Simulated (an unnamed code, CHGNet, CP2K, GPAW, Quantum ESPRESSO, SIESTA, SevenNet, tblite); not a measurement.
## SIESTA runs on void in Rb2H4Pd (98 atoms)

Wanted: SIESTA inputs and outputs for void in Rb2H4Pd (98 atoms), checked against a plane-wave reference.

Program: SIESTA 5.4.2. Level of theory: the method is named at each step. Results are calculated unless marked as measured.

In doubt: a PseudoDojo file used here is known to give poor structures and forces (steps 2, 3, 4), which bears on pressures, cells, forces and phonons.

### 1. Set-up

The cell holds 98 atoms: 28 Rb, 56 H and 14 Pd. Its edges and angles: a = 11.654 Å, b = 11.654 Å, c = 16.990 Å, α = 90.0°, β = 90.0°, γ = 90.0°. It derives from Rb2H4Pd (P4_2/mnm (measured, COD)), repeated 2×2×2. P4_2/mnm (COD entry) Rb2H4Pd (cell 5.827, 5.827, 8.495, 90, 90, 90), 2 x 2 x 2 conventional cells, the 4 Rb, 8 H, 2 Pd nearest the centre removed; not relaxed, displaced by a Gaussian of 0.02 Å. Then every atom was moved at random, 0.02 Å r.m.s. a Cartesian component (hydrogen 0.6 of that). Nearest the centre at fractional (0.520, 0.540, 0.507): Rb44 at 3.77 Å, Rb31 at 3.90 Å, Rb68 at 3.92 Å, Rb55 at 4.05 Å, H73 at 4.66 Å, H48 at 4.73 Å, H37 at 4.81 Å, H74 at 4.91 Å.

The yardstick, on the same geometry:

| Item | Value |
| --- | --- |
| method | Kohn-Sham DFT, PBE, SSSP efficiency 1.3.0 pseudopotentials, plane waves (Quantum ESPRESSO 7.5); sssp-pbe-1.3.0-efficiency, cutoffs 45/360 Ry, Γ point |
| r.m.s. force component | 0.3605 eV/Å |
| longest force | 2.036 eV/Å |
| pressure | 0.0007 GPa |
| time | 6.1 min on 4 MPI ranks of Arm Neoverse V2, shared host |
| CPU time | 25 min |

### 2. PBE, DZP, shift 0.01 Ry, mesh 300 Ry

Method: Kohn-Sham DFT, PBE, PseudoDojo 0.4.1 norm-conserving pseudopotentials (converted to PSML), numerical atomic orbitals (DZP), diagonalisation.

The .psml files are PseudoDojo norm-conserving potentials that we converted to this format, checked against plane waves on the same files for H, C, O, Si, Ge and Ca alone.

The input, input.fdf:

```
SystemLabel cell
NumberOfAtoms 98
NumberOfSpecies 3
%block ChemicalSpeciesLabel
  1 37 Rb
  2 1 H
  3 46 Pd
%endblock ChemicalSpeciesLabel
LatticeConstant 1.0 Ang
%block LatticeVectors
  11.65400 0.00000 0.00000
  0.00000 11.65400 0.00000
  0.00000 0.00000 16.99000
%endblock LatticeVectors
PAO.BasisSize DZP
PAO.EnergyShift 0.01 Ry
XC.Functional GGA
XC.Authors PBE
MeshCutoff 300 Ry
%block kgrid_Monkhorst_Pack
  1 0 0 0.0
  0 1 0 0.0
  0 0 1 0.0
%endblock kgrid_Monkhorst_Pack
SolutionMethod diagon
OccupationFunction FD
ElectronicTemperature 580 K
SCF.Mixer.Method Pulay
SCF.Mixer.Weight 0.05
SCF.Mixer.History 8
SCF.Mix Hamiltonian
MaxSCFIterations 300
SCF.DM.Tolerance 1e-04
SCF.H.Tolerance 1.0e-3 eV
WriteForces T
Write.HirshfeldPop T
Write.VoronoiPop T
Write.DM F
Write.H F
XML.Write F
AtomicCoordinatesFormat Fractional
%block AtomicCoordinatesAndAtomicSpecies
  0.00074 0.24807 0.12778 1
  0.00180 0.25173 0.37561 1
  0.25216 0.99717 0.12575 1
  0.24938 0.00019 0.37471 1
  0.09791 0.10130 0.99647 2
  0.40160 0.39769 0.00031 2
  0.14830 0.35497 0.25006 2
  0.35064 0.14901 0.25095 2
  0.99915 0.00149 0.09948 2
  0.25342 0.24939 0.34700 2
  0.25133 0.24860 0.15115 2
  0.99794 0.00010 0.40023 2
  0.99851 0.99783 0.99603 3
  0.25092 0.24722 0.24904 3
  0.99980 0.25179 0.62605 1
  0.00030 0.24647 0.87609 1
  0.25098 0.99525 0.62492 1
  0.24961 0.00083 0.87710 1
  0.09755 0.10193 0.50016 2
  0.14681 0.34950 0.75297 2
  0.35137 0.15160 0.74741 2
  0.99831 0.00001 0.60027 2
  0.24739 0.25011 0.84879 2
  0.25098 0.24849 0.65262 2
  0.99952 0.00141 0.90249 2
  0.00358 0.99859 0.49820 3
  0.25127 0.25175 0.75006 3
  0.99806 0.74948 0.12491 1
  0.00124 0.74890 0.37220 1
  0.25723 0.50001 0.12580 1
  0.24985 0.49933 0.37479 1
  0.10129 0.60256 0.99920 2
  0.39541 0.89465 0.99873 2
  0.14816 0.85076 0.24860 2
  0.35475 0.65364 0.24755 2
  0.00208 0.50244 0.09846 2
  0.25195 0.75057 0.34782 2
  0.25286 0.75042 0.15118 2
  0.99909 0.50002 0.40143 2
  0.99832 0.50174 0.00184 3
  0.24762 0.75295 0.24933 3
  0.00141 0.75174 0.62451 1
  0.00043 0.75274 0.87396 1
  0.25036 0.50451 0.62688 1
  0.25316 0.49781 0.87664 1
  0.09857 0.60350 0.50123 2
  0.14754 0.85351 0.74737 2
  0.34937 0.64742 0.74886 2
  0.99742 0.49925 0.60030 2
  0.25187 0.75069 0.84961 2
  0.99999 0.49865 0.89915 2
  0.99932 0.49937 0.49980 3
  0.25577 0.74996 0.74587 3
  0.50087 0.24804 0.12626 1
  0.49955 0.24956 0.37632 1
  0.74897 0.99793 0.12679 1
[... 38 atom lines left out ...]
  0.85101 0.64430 0.75076 2
  0.75256 0.74888 0.85133 2
  0.50083 0.50066 0.90141 2
  0.75070 0.74844 0.74931 3
%endblock AtomicCoordinatesAndAtomicSpecies
```

Run with:

```
$ OMP_NUM_THREADS=1 mpirun -np 2 siesta < input.fdf > output.txt
```

Log:

```text
Version         : 5.4.2
reinit: System Name:
reinit: System Label: cell
initatom: Reading input for the pseudopotentials and atomic orbitals ----------
Species number:   1 Atomic number:   37 Label: Rb
Species number:   2 Atomic number:    1 Label: H
Species number:   3 Atomic number:   46 Label: Pd
Ground state valence configuration (from tables):   5s01  5p00  4d00  4f00
Ground state valence configuration (from tables):   1s01  2p00  3d00  4f00
Ground state valence configuration (from tables):   5s01  5p00  4d09  4f00
---- Processing specs for species: Rb
GGA--PBE XC_GGA_X_PBE--XC_GGA_C_PBE pb
Semicore shell(s) with  8 electrons included in the valence for Rb
---- Processing specs for species: H
GGA--PBE XC_GGA_X_PBE--XC_GGA_C_PBE pb
---- Processing specs for species: Pd
GGA--PBE XC_GGA_X_PBE--XC_GGA_C_PBE pb
Semicore shell(s) with  8 electrons included in the valence for Pd
Semicore shell(s): 4s 4p
Fallback to non-perturbative polarization scheme for Rb
Please see the manual if this is not desired in principle
Semicore shell(s): 4s 4p
Fallback to non-perturbative polarization scheme for Pd
Please see the manual if this is not desired in principle
H pseudopotential only contains V_ls up to l=1 -- lmxkb reset.
Pd pseudopotential only contains V_ls up to l=2 -- lmxkb reset.
Using PAO.SplitTailNorm
%block ChemicalSpeciesLabel
    1   37 Rb                      # Species index, atomic number, species label
    2    1 H                       # Species index, atomic number, species label
    3   46 Pd                      # Species index, atomic number, species label
%endblock ChemicalSpeciesLabel
%block PAO.Basis                 # Define Basis set
Rb                    4                    # Species label, number of l-shells
 n=4   0   1                         # n, l, Nzeta
   3.767
   1.000
 n=5   0   2                         # n, l, Nzeta
  10.297      7.969
   1.000      1.000
 n=4   1   1                         # n, l, Nzeta
   4.520
[...]
H                     1                    # Species label, number of l-shells
 n=1   0   2 P   1                   # n, l, Nzeta, Polarization, NzetaPol
   5.233      3.529
[...]
Pd                    5                    # Species label, number of l-shells
[...]
n=5   1   1                         # n, l, Nzeta
   7.504
   1.000
 n=4   2   2                         # n, l, Nzeta
   4.908      3.224
   1.000      1.000
%endblock PAO.Basis
coor:   Atomic-coordinates input format  =     Fractional
siesta: System type = bulk
initatomlists: Number of atoms, orbitals, and projectors:     98   798  1036
siesta: ******************** Simulation parameters ****************************
Total number of electrons:   560.000000
Total ionic charge:   560.000000
 Kpoints in:            1 . Kpoints trimmed:            1
siesta: k-grid: Number of k-points = 1
siesta: k-points from Monkhorst-Pack grid
siesta: k-cutoff (effective) =     5.827 Ang
siesta: k-point supercell and displacements
siesta: k-grid:     1     0     0      0.000
siesta: k-grid:     0     1     0      0.000
siesta: k-grid:     0     0     1      0.000
                     ====================================
                        Single-point calculation
                     ====================================
outcell: Unit cell vectors (Ang):
       11.654000    0.000000    0.000000
        0.000000   11.654000    0.000000
        0.000000    0.000000   16.990000
outcell: Cell vector modules (Ang)   :   11.654000   11.654000   16.990000
outcell: Cell angles (23,13,12) (deg):     90.0000     90.0000     90.0000
outcell: Cell volume (Ang**3)        :   2307.5090
Gamma-point calculation with interaction between periodic images
Some features might not work optimally:
e.g. DM initialization from atomic data
Gamma-point calculation with interaction between periodic images
Some features might not work optimally:
e.g. DM initialization from atomic data
new_DM -- step:     1
Initializing Density Matrix...
Attempting to read DM from file... Failed...
DM filled with atomic data:
InitMesh: MESH = 128 x 128 x 180 = 2949120
InitMesh: Mesh cutoff (required, used) =   300.000   310.213 Ry
stepf: Fermi-Dirac step function
        iscf     Eharris(eV)        E_KS(eV)     FreeEng(eV)     dDmax    Ef(eV) dHmax(eV)
   scf:    1   -72996.082020   -73081.760238   -73081.760238  1.250158 -5.385477 12.209223
   scf:    2   -73090.899362   -73086.424164   -73086.424302  0.023933 -5.245048 11.019667
   scf:    3   -72956.858011   -73061.084912   -73061.142191  1.238560 -4.878171 21.079714
[...]
scf:   10   -71518.037672   -72536.382891   -72536.462101  1.494128 -3.367489147.796140
[...]
scf:   75   -73108.698720   -73108.698741   -73108.808585  0.000093 -4.492736  0.001604
   scf:   76   -73108.698762   -73108.698752   -73108.808585  0.000046 -4.492773  0.000511
SCF Convergence by DM+H criterion
max |DM_out - DM_in|         :     0.0000459937
max |H_out - H_in|      (eV) :     0.0005109557
SCF cycle converged after 76 iterations
Using DM_out to compute the final energy and forces
siesta: E_KS(eV) =           -73108.6988
siesta: E_KS - E_eggbox =    -73108.6988
siesta: Atomic forces (eV/Ang):
     1   -0.017467    0.047541   -0.056644
     2   -0.344866    0.240941   -0.012828
     3   -0.066025   -0.009531   -0.006103
[...]
97    0.020568   -0.042376    0.108932
    98   -0.194967   -0.067941    1.798068
----------------------------------------
   Tot   -0.001302   -0.005871    0.004094
----------------------------------------
   Max    1.966458
   Res    0.383145    sqrt( Sum f_i^2 / 3N )
----------------------------------------
   Max    1.966458    constrained
Stress tensor Voigt[x,y,z,yz,xz,xy] (kbar):       -5.14       -6.90        2.89        0.35       -0.53        0.89
(Free)E + p*V (eV/cell)   -73104.4157
Target enthalpy (eV/cell)   -73108.8086
siesta: Program's energy decomposition (eV):
siesta: Ebs     =    -13137.801519
siesta: Eions   =     92621.194681
siesta: Ena     =     10146.087508
siesta: Ekin    =     23566.924347
siesta: Enl     =      -471.833070
siesta: DEna    =       190.868094
siesta: DUscf   =        33.248619
siesta: Ex      =    -13072.077218
siesta: Ec      =      -880.722352
siesta: Exc     =    -13952.799570
siesta: Eharris =    -73108.698762
siesta: Etot    =    -73108.698752
siesta: FreeEng =    -73108.808585
siesta: Final energy (eV):
siesta:  Band Struct. =  -13137.801519
siesta:       Kinetic =   23566.924347
siesta:       Hartree =   32221.302310
siesta:         Exch. =  -13072.077218
siesta:         Corr. =    -880.722352
siesta:   Exch.-corr. =  -13952.799570
siesta:  Ion-electron =  -89828.480253
siesta:       Ion-ion =  -25115.645586
siesta:         Total =  -73108.698752
siesta:         Fermi =      -4.492773
siesta: Stress tensor (static) (eV/Ang**3):
siesta:    -0.003206    0.000553   -0.000333
siesta:     0.000553   -0.004308    0.000220
siesta:    -0.000333    0.000220    0.001802
siesta: Cell volume =       2307.509015 Ang**3
siesta: Pressure (static):
siesta:                Solid            Molecule  Units
siesta:           0.00002073         -0.00004621  Ry/Bohr**3
siesta:           0.00190372         -0.00424315  eV/Ang**3
siesta:           3.05009365         -6.79828050  kBar
    Orbital volume contribution        =          88.969673 eV
    (Free)E + p_basis*V_orbitals       =      -73019.838911 eV
    (Free)Eharris+ p_basis*V_orbitals  =      -73019.838922 eV
Hirshfeld Atomic Populations:
Atom #   charge [q] valence [e]  Species
     1     0.356186    8.643814  Rb
     2     0.333666    8.666334  Rb
     3     0.353252    8.646748  Rb
[...]
5    -0.157395    1.157395  H
     6    -0.157889    1.157889  H
     7    -0.163612    1.163612  H
[...]
13    -0.064951   18.064951  Pd
    14    -0.067485   18.067485  Pd
[...]
26    -0.066665   18.066665  Pd
[...]
--------------------
 Total    -0.000024
Voronoi Atomic Populations:
Atom #   charge [q] valence [e]  Species
[...]
90     0.209986   17.790014  Pd
    91     0.275693    8.724307  Rb
    92     0.276238    8.723762  Rb
[...]
96    -0.075744    1.075744  H
    97    -0.185229    1.185229  H
    98     0.195220   17.804780  Pd
--------------------
 Total    -0.000023
```

Hardware: 2 MPI ranks of Arm Neoverse V2, shared host.

Banners, paths, timers and routine set-up lines are dropped from the logs unmarked, and long logs keep their key lines alone; longer cuts are marked.

Numbers from this run, and their distance from the reference:

| Quantity | Value |
| --- | --- |
| r.m.s. force component | 0.3831 eV/Å |
| r.m.s. difference of force components | 33.8 meV/Å |
| longest difference of force vectors | 177.7 meV/Å |
| force difference over r.m.s. force | 9.374 % |
| slope of forces against the reference's | 1.06 |
| correlation of force components | 0.9977 |
| pressure | 0.3051 GPa |
| pressure difference | 0.3044 GPa |

Length of the force difference by element (eV/Å):

```
element  atoms   mean   most
      H     56  0.033  0.081
     Pd     14  0.099   0.18
     Rb     28  0.049  0.096
```

Local excerpt of 9 atoms (numbers count through the whole input) about Rb71, picked at random; x, y, z are measured from there.

```csv
atom,x,y,z,distance (Å),bonds,Hirshfeld charge (e),Fx,Fy,Fz (eV/Å)
Rb71,0.00,0.00,0.00,0.00,8,0.35,-0.13,0.27,-0.12
H84,1.70,-1.14,2.08,2.92,5,-0.17,-0.09,-0.16,-0.09
H96,0.01,-2.89,-0.43,2.92,5,-0.09,0.03,0.08,-1.65
H25,2.89,0.06,0.44,2.92,5,-0.16,-0.02,-0.11,-0.67
H94,-1.19,-1.67,-2.12,2.95,4,-0.17,0.30,-0.30,-0.02
H79,-2.93,0.01,0.38,2.96,5,-0.17,-0.01,0.12,0.81
H75,1.12,1.77,-2.16,3.01,5,-0.17,0.11,-0.09,-0.07
H77,-0.03,2.97,-0.52,3.02,5,-0.18,-0.04,-0.01,0.05
H58,-1.78,1.22,2.12,3.02,5,-0.15,-0.10,-0.10,0.03
```

Forces lie 9.4 % from the reference's; the SCF took 76 steps.

### 3. PBEsol, DZP, shift 0.01 Ry, mesh 300 Ry

Method: Kohn-Sham DFT, PBEsol, PseudoDojo 0.4.1 norm-conserving pseudopotentials (converted to PSML), numerical atomic orbitals (DZP), diagonalisation.

The pseudopotential files are exchanged too: the .psml files are now those for PBEsol.

Changes to input.fdf since step 2:

```diff
@@ -17,3 +17,3 @@
 XC.Functional GGA
-XC.Authors PBE
+XC.Authors PBEsol
 MeshCutoff 300 Ry
```

Log:

```text
Version         : 5.4.2
reinit: System Name:
reinit: System Label: cell
initatom: Reading input for the pseudopotentials and atomic orbitals ----------
Species number:   1 Atomic number:   37 Label: Rb
Species number:   2 Atomic number:    1 Label: H
Species number:   3 Atomic number:   46 Label: Pd
Ground state valence configuration (from tables):   5s01  5p00  4d00  4f00
Ground state valence configuration (from tables):   1s01  2p00  3d00  4f00
Ground state valence configuration (from tables):   5s01  5p00  4d09  4f00
---- Processing specs for species: Rb
GGA--PBEsol XC_GGA_X_PBE_SOL--XC_GGA_C_PBE_SOL ps
Semicore shell(s) with  8 electrons included in the valence for Rb
---- Processing specs for species: H
GGA--PBEsol XC_GGA_X_PBE_SOL--XC_GGA_C_PBE_SOL ps
[... lines left out ...]
Total number of electrons:   560.000000
[... lines left out ...]
stepf: Fermi-Dirac step function
        iscf     Eharris(eV)        E_KS(eV)     FreeEng(eV)     dDmax    Ef(eV) dHmax(eV)
[... lines left out ...]
SCF Convergence by DM+H criterion
[... lines left out ...]
SCF cycle converged after 65 iterations
[... lines left out ...]
   Max    2.132727
[... lines left out ...]
   Max    2.132727    constrained
Stress tensor Voigt[x,y,z,yz,xz,xy] (kbar):        4.83        3.18       14.62        0.38       -0.56        0.68
[... lines left out ...]
siesta: Etot    =    -72831.835601
siesta: FreeEng =    -72831.943487
siesta: Final energy (eV):
siesta:  Band Struct. =  -13165.611432
siesta:       Kinetic =   23514.582835
siesta:       Hartree =   32195.619671
siesta:         Exch. =  -12660.252619
siesta:         Corr. =    -964.459988
siesta:   Exch.-corr. =  -13624.712607
siesta:  Ion-electron =  -89806.974555
siesta:       Ion-ion =  -25110.350946
siesta:         Total =  -72831.835601
siesta:         Fermi =      -4.574003
siesta: Stress tensor (static) (eV/Ang**3):
siesta:     0.003012    0.000423   -0.000347
siesta:     0.000423    0.001987    0.000236
siesta:    -0.000347    0.000236    0.009124
siesta: Cell volume =       2307.509015 Ang**3
siesta: Pressure (static):
siesta:                Solid            Molecule  Units
siesta:          -0.00005127         -0.00013292  Ry/Bohr**3
siesta:          -0.00470751         -0.01220409  eV/Ang**3
siesta:          -7.54226612        -19.55311487  kBar
    Orbital volume contribution        =          88.517546 eV
    (Free)E + p_basis*V_orbitals       =      -72743.425941 eV
    (Free)Eharris+ p_basis*V_orbitals  =      -72743.425941 eV
Hirshfeld Atomic Populations:
Atom #   charge [q] valence [e]  Species
     1     0.344886    8.655114  Rb
     2     0.321674    8.678326  Rb
     3     0.341506    8.658494  Rb
[...]
5    -0.150475    1.150475  H
     6    -0.151017    1.151017  H
     7    -0.156193    1.156193  H
[...]
13    -0.069110   18.069110  Pd
    14    -0.072398   18.072398  Pd
[...]
26    -0.071979   18.071979  Pd
[...]
--------------------
 Total     0.000008
Voronoi Atomic Populations:
Atom #   charge [q] valence [e]  Species
[...]
90     0.210286   17.789714  Pd
    91     0.270880    8.729120  Rb
    92     0.271391    8.728609  Rb
[...]
96    -0.073843    1.073843  H
    97    -0.184188    1.184188  H
    98     0.195875   17.804125  Pd
--------------------
 Total     0.000008
```

Numbers from this run, and their distance from the reference:

- r.m.s. force component: 0.4037 eV/Å
- r.m.s. difference of force components: 60.67 meV/Å
- longest difference of force vectors: 302.3 meV/Å
- force difference over r.m.s. force: 16.83 %
- slope of forces against the reference's: 1.113
- correlation of force components: 0.9938
- pressure: -0.7543 GPa
- pressure difference: -0.755 GPa

Against the first run (9.4 %), the force difference from the reference is 17 %; the model has changed, so this is no error of the program alone.

### 4. PBE, TZP, shift 0.01 Ry, mesh 300 Ry

Method: Kohn-Sham DFT, PBE, PseudoDojo 0.4.1 norm-conserving pseudopotentials (converted to PSML), numerical atomic orbitals (TZP), diagonalisation.

The pseudopotential files are exchanged too: the .psml files are now those for PBE.

Changes to input.fdf since step 3:

```diff
@@ -14,6 +14,6 @@
 %endblock LatticeVectors
-PAO.BasisSize DZP
+PAO.BasisSize TZP
 PAO.EnergyShift 0.01 Ry
 XC.Functional GGA
-XC.Authors PBEsol
+XC.Authors PBE
 MeshCutoff 300 Ry
```

Log:

```text
Version         : 5.4.2
reinit: System Name:
reinit: System Label: cell
initatom: Reading input for the pseudopotentials and atomic orbitals ----------
Species number:   1 Atomic number:   37 Label: Rb
Species number:   2 Atomic number:    1 Label: H
Species number:   3 Atomic number:   46 Label: Pd
Ground state valence configuration (from tables):   5s01  5p00  4d00  4f00
[... lines left out ...]
SCF Convergence by DM+H criterion
[... lines left out ...]
SCF cycle converged after 97 iterations
[... lines left out ...]
   Max    1.974937
[... lines left out ...]
   Max    1.974937    constrained
Stress tensor Voigt[x,y,z,yz,xz,xy] (kbar):       -3.98       -5.73        4.42        0.35       -0.52        0.81
[... lines left out ...]
siesta: FreeEng =    -73110.476637
[... lines left out ...]
siesta:         Fermi =      -4.503295
[... lines left out ...]
siesta:           1.76287114         -8.29657996  kBar
[... lines left out ...]
    (Free)Eharris+ p_basis*V_orbitals  =      -73001.296297 eV
Hirshfeld Atomic Populations:
Atom #   charge [q] valence [e]  Species
     1     0.356883    8.643117  Rb
     2     0.335334    8.664666  Rb
     3     0.353876    8.646124  Rb
[...]
5    -0.157352    1.157352  H
     6    -0.157833    1.157833  H
     7    -0.163574    1.163574  H
[...]
13    -0.067039   18.067039  Pd
    14    -0.069446   18.069446  Pd
[...]
26    -0.068551   18.068551  Pd
[...]
--------------------
 Total    -0.000028
Voronoi Atomic Populations:
Atom #   charge [q] valence [e]  Species
[...]
90     0.210569   17.789431  Pd
    91     0.276958    8.723042  Rb
    92     0.277578    8.722422  Rb
[...]
96    -0.075864    1.075864  H
    97    -0.186492    1.186492  H
    98     0.195834   17.804166  Pd
--------------------
 Total    -0.000028
```

Numbers from this run, and their distance from the reference:

| Item | Value |
| --- | --- |
| r.m.s. force component | 0.3835 eV/Å |
| r.m.s. difference of force components | 33.65 meV/Å |
| longest difference of force vectors | 171.9 meV/Å |
| force difference over r.m.s. force | 9.334 % |
| slope of forces against the reference's | 1.061 |
| correlation of force components | 0.9978 |
| pressure | 0.1763 GPa |
| pressure difference | 0.1756 GPa |

Against the first run (9.4 %), the force difference from the reference is 9.3 %, with 966 basis functions against 798.

The run ends at a pressure of 0.18 GPa, with forces up to 2.1 eV/Å.

(Part 1 of 2 ends here.)

[Also dropped from logs without a mark: logging warnings of Python, and SIESTA's first energy breakdown and zero terms.]

[Logs are printed without paths, hosts, clocks, repeated set-up lines and the standing remarks that a program may print on its own settings, such as how far it seeks lower states.]

[Hosts, paths, dates, database ids (printed as entryN), source tags and the programs' standing remarks are cut or masked in the printed files.]
